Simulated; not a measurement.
# Si3N4 (P6_3/m): V_N, q = +1, part 2 of 2

Wanted: the geometry of V_N at charge +1 in Si3N4 (P6_3/m), and the states that it brings. We take a cell of 126 host atoms with 1 N taken out.

Plane-wave PAW DFT, PBEsol and HSE06; relaxation and single points of a defect supercell at fixed charge in a uniform background.

So far. Step 4 (Levels and charges at this geometry): Under PBEsol at one point at (¼, ¼, ¼), the highest filled state is spread over 40 of 125 atoms, and the lowest empty one, 2.52 eV above it, is spread over 7 of 125 atoms.

### 6. Single point on the relaxed structure, HSE06

Level of this step: plane-wave PAW DFT, HSE06; single point of a supercell at fixed charge in a uniform background; PAW set soft_1.

Exact exchange opens the gap and lessens the self-interaction that spreads bound carriers; this run is a single point, since a relaxation would cost many times more. This run also reports how far each state near the gap is spread.

The sampling is now the zone centre alone.

Input file qp1.hyb/input.yaml:

```yaml
crystal:
  checkpoint: "../qp1.relax.run"
  host: checkpoint
total_charge: 1
basis:
  ecutwfc: 420
  xc_grid: 2
hamiltonian:
  xc: hse06
  pseudopotentials: { kind: paw, paw: { folder: soft_1 } }
kpoints:
  mp_grid: { grid: [1, 1, 1] }
scf:
  occupations: { method: fixed }
  max_iter: 100
output:
  forces: true
  charged_corrections:
    epsilon: [4.29, 4.29, 4.37]
    static_epsilon: [8.29, 8.29, 8.25]
    defect_position: [0.576408, 0.453209, 0.583333]
  eigenvalues: true
  eigenstates: { localisation: true }
checkpoint:
  read: "../qp1.relax.run"
  write: "../qp1.hyb.run"
  compress: false
  write_wavefunctions: false
  write_every: 100000
```

Launch:

```console
$ dft run input.yaml --threads 32 --pin off --max-ram 84787MiB --backend cuda --events-out ev --progress --plain --runs-dir out --max-vram 78GiB
```

Numbers of over 12 decimals in the logs are rounded to 6 here.

What it wrote:

```text
[...]
Warning: checkpoint.read: hamiltonian.xc differs: saved pbesol, current hse06; the SCF iterates under this deck's functional from the saved state
[...]
exact exchange: scf.exx.singularity resolves to wigner_seitz, which cuts the screened interaction at the faces of the exchange supercell's Wigner-Seitz cell, so that each pair interacts once, at the shortest of its separations (the periodic images that this [...]
[...]
davidson cushion auto → on  (no smearing: the cushion is to keep the highest requested band from converging to the state above it; pin scf.eigensolver.cushion to override)
[...]
Crystal: 125 atoms, lattice volume = 1318.627 Å³
Basis set: ecut = 420 eV, 25805 PW (Γ), exchange–correlation on 180×180×120 points (8 copies of the dense FFT grid, shifted against one another)
Bands: 410, of which v1, the nominal top of the filled ones, is band 285 counted from 1 (284 counted from 0)
Symmetry: 1 space group operations
[...]
SCF iter   4: F=-61764.060312 eV  HF=-61764.060312 eV  |Δ(HF+E_count)|=   2.74e-8  Δρ=2.44e-6  dr2=2.39e-8  Hψ=1060
SCF 3 converged in 4 iterations: F = -61764.060312 eV  dr2 = 2.39e-8
[...]
hybrid outer 2: dexx = +1.479e-6 eV, tail = 5.95e-8 eV, Δε = 1.24e-3 eV (about 3.12e-5 eV left of the loop's levels), ΔF = 1.01e-2 eV/Å (tail 7.86e-4)
hybrid SCF converged: 2 outer / 11 inner (+5 warm-up), last move |dexx| = 1.48e-6 eV, tail = 5.95e-8 eV
Stability not checked: this state was not tested for a lower state beside it, because the functional holds exact exchange (a hybrid, or Hartree-Fock), whose exchange loop this test does not read (fock_operator; see scf.lower_state_search)
Free energy (F): -61764.060313 eV
[...]
Internal energy: -61764.060313 eV  (E = F + TS)
E sigma→0 (E₀):  -61764.060313 eV
Fermi energy:    7.053108 eV
[...]
--- Forces (eV/Å), atoms counted from 1 ---
  atom   1  Si    -0.03538589     0.02579614    -0.00342655
  atom   2  Si    -0.06314953     0.02938446     0.00307238
  [... 4 atoms left out ...]
  [... 119 more lines of this table ...]
  max |Σ_I F_I| component: 1.64e-4 eV/Å
[...]
--- Band table (eV) ---
[...]
```

The job ended after 10 s (1 × NVIDIA GB200 with 32 threads of Arm Neoverse V2, shared host; peak memory 1.8 GiB).

Under HSE06 at the zone centre alone the largest force component on this structure is 0.39 eV/Å, so it isn't at rest in these settings.

Under HSE06 at the zone centre alone, the highest filled state is spread over 14 of 125 atoms, and the lowest empty one, 3.85 eV above it, is spread over 7 of 125 atoms.

### 7. Single point

Exact exchange opens the gap and lessens the self-interaction that spreads bound carriers; this run is a single point, since a relaxation would cost many times more.

The sampling is now one point at (¼, ¼, ¼).

qp1.hybq/input.yaml, as its differences from qp1.hyb/input.yaml of step 6:

```diff
@@ -11,3 +11,3 @@
 kpoints:
-  mp_grid: { grid: [1, 1, 1] }
+  mp_grid: { grid: [1, 1, 1], shift: [0.25, 0.25, 0.25] }
 scf:
@@ -22,6 +22,5 @@
   eigenvalues: true
-  eigenstates: { localisation: true }
 checkpoint:
   read: "../qp1.relax.run"
-  write: "../qp1.hyb.run"
+  write: "../qp1.hybq.run"
   compress: false
```

What it wrote:

```text
[...]
Warning: kpoints.mp_grid.shift: disabling space-group detection — at a shift other than 0 and half a step a hybrid functional's run that is held to the crystal's symmetry can end above its lowest state, and by default nothing tells of it, so the full k-mesh [...]
[...]
Crystal: 125 atoms, lattice volume = 1318.627 Å³
Basis set: ecut = 420 eV, 25805 PW (Γ), exchange–correlation on 180×180×120 points (8 copies of the dense FFT grid, shifted against one another)
Bands: 410, of which v1, the nominal top of the filled ones, is band 285 counted from 1 (284 counted from 0)
Symmetry: 1 space group operations
k-points: 1
[...]
SCF iter   5: F=-61737.021918 eV  HF=-61737.022164 eV  |Δ(HF+E_count)|=   2.57e-4  Δρ=1.03e-4  dr2=2.88e-4  Hψ=1109
SCF 1 stopped early in 5 iterations: F = -61737.021918 eV  dr2 = 2.88e-4
[...]
SCF 2 stopped early in 7 iterations: F = -61766.452817 eV  dr2 = 3.35e-5
[...]
hybrid outer 1: dexx = +2.107e-1 eV, tail = 1.59e-4 eV
[...]
SCF iter   1: F=—  HF=-61766.450236 eV  |Δ(HF+E_count)|=         —  Δρ=3.08e-5  dr2=2.57e-5  Hψ=1003
[...]
SCF iter   2: F=—  HF=-61766.450232 eV  |Δ(HF+E_count)|=   4.02e-6  Δρ=9.89e-6  dr2=8.55e-7  Hψ=1325
[...]
SCF iter   4: F=-61766.450234 eV  HF=-61766.450234 eV  |Δ(HF+E_count)|=   3.90e-8  Δρ=2.47e-6  dr2=2.69e-8  Hψ=1059
SCF 3 converged in 4 iterations: F = -61766.450234 eV  dr2 = 2.69e-8
[...]
Free energy (F): -61766.450234 eV
[...]
Internal energy: -61766.450234 eV  (E = F + TS)
E sigma→0 (E₀):  -61766.450234 eV
Fermi energy:    7.004204 eV
[...]
--- Forces (eV/Å), atoms counted from 1 ---
  atom   1  Si    -0.03381405    -0.03535886    -0.00497567
  atom   2  Si    -0.04954110    -0.03014878    -0.00409812
  [... 4 atoms left out ...]
  [... 119 more lines of this table ...]
  max |Σ_I F_I| component: 1.61e-4 eV/Å
[...]
--- Band table (eV) ---
[...]
```

Wall time 14 s (1 × NVIDIA GB200 with 32 threads); peak memory 3.2 GiB; 50 s of CPU time.

Under HSE06 at one point at (¼, ¼, ¼) the largest force component on this structure is 0.32 eV/Å, so it isn't at rest in these settings. Filled and empty levels lie 3.78 eV apart, against 2.52 eV under PBEsol at the same k-points.

From the caveats of place-levels on the HSE06 run of this state at one point at (¼, ¼, ¼), each cut to its opening words:

- charge +1: its energy less the host's errs by more the larger the cell: their exchange is not summed between the same points
- charge +1: how wide its charge is, is not read beside other atoms or cores, and a band state would take no correction

### 8. Results

- charge: +1
- total moment: none, the run has no spin polarisation
- energy gained in the first finished relaxation of this state as set up: 3.56 eV, from the randomly displaced start
- largest displacement from the ideal sites (PBEsol): 0.08 Å
- atoms nearest to the centre (PBEsol): Si 1.73, Si 1.73, Si 1.82, N 2.76, N 2.78, N 2.78, N 2.78, N 2.78, N 2.83, N 2.83 Å
- correction by place-levels, image charge and alignment (HSE06): 0.14 eV
- highest filled state at the first k-point (PBEsol, one point at (¼, ¼, ¼)): spread over 40 of 125 atoms
- lowest empty state at the first k-point (PBEsol, one point at (¼, ¼, ¼)): 2.52 eV above it, spread over 7 of 125 atoms
- highest filled state at the first k-point (HSE06, zone centre alone): spread over 14 of 125 atoms
- lowest empty state at the first k-point (HSE06, zone centre alone): 3.85 eV above it, spread over 7 of 125 atoms

What this shows: At charge +1 the cell relaxes by 3.56 eV from its start (a figure that depends in part on that start) in its first finished relaxation; after the last one (PBEsol) atoms stand up to 0.08 Å from the ideal sites; at the first k-point (PBEsol, one point at (¼, ¼, ¼)) the highest filled state is spread over 40 of 125 atoms and the lowest empty one lies 2.52 eV above it. place-levels (HSE06) holds charge +1 at 0 μB, and puts (+1/0) at 2.49 eV above the valence top, with a gap of 5.78 eV. The energy fell by 3.563 eV from the randomly displaced start; against the sites as typed, Si56 ends farthest off, by 0.08 Å. Under PBEsol at the zone centre alone the largest force component on this structure is 0.16 eV/Å, so it isn't at rest in these settings. Under HSE06 at the zone centre alone the largest force component on this structure is 0.39 eV/Å, so it isn't at rest in these settings. What this leaves open (PBEsol results): one k-point off the zone centre stands for the whole zone; the images are only 8.7 Å apart; PBEsol makes the gap too small and tends to spread out bound carriers.

[Logs are printed without paths, hosts, clocks, repeated set-up lines and the standing remarks that a program may print on its own settings, such as how far it seeks lower states.]

[Hosts, paths, dates, database ids (printed as entryN), source tags and the programs' standing remarks are cut or masked in the printed files.]

[A defect's name tells the site on which it was built; relaxed atoms can leave that site.]

[For some hosts the program warned that the k-mesh of the response run may be too coarse for force constants and the static dielectric constant; such warnings are not shown here.]
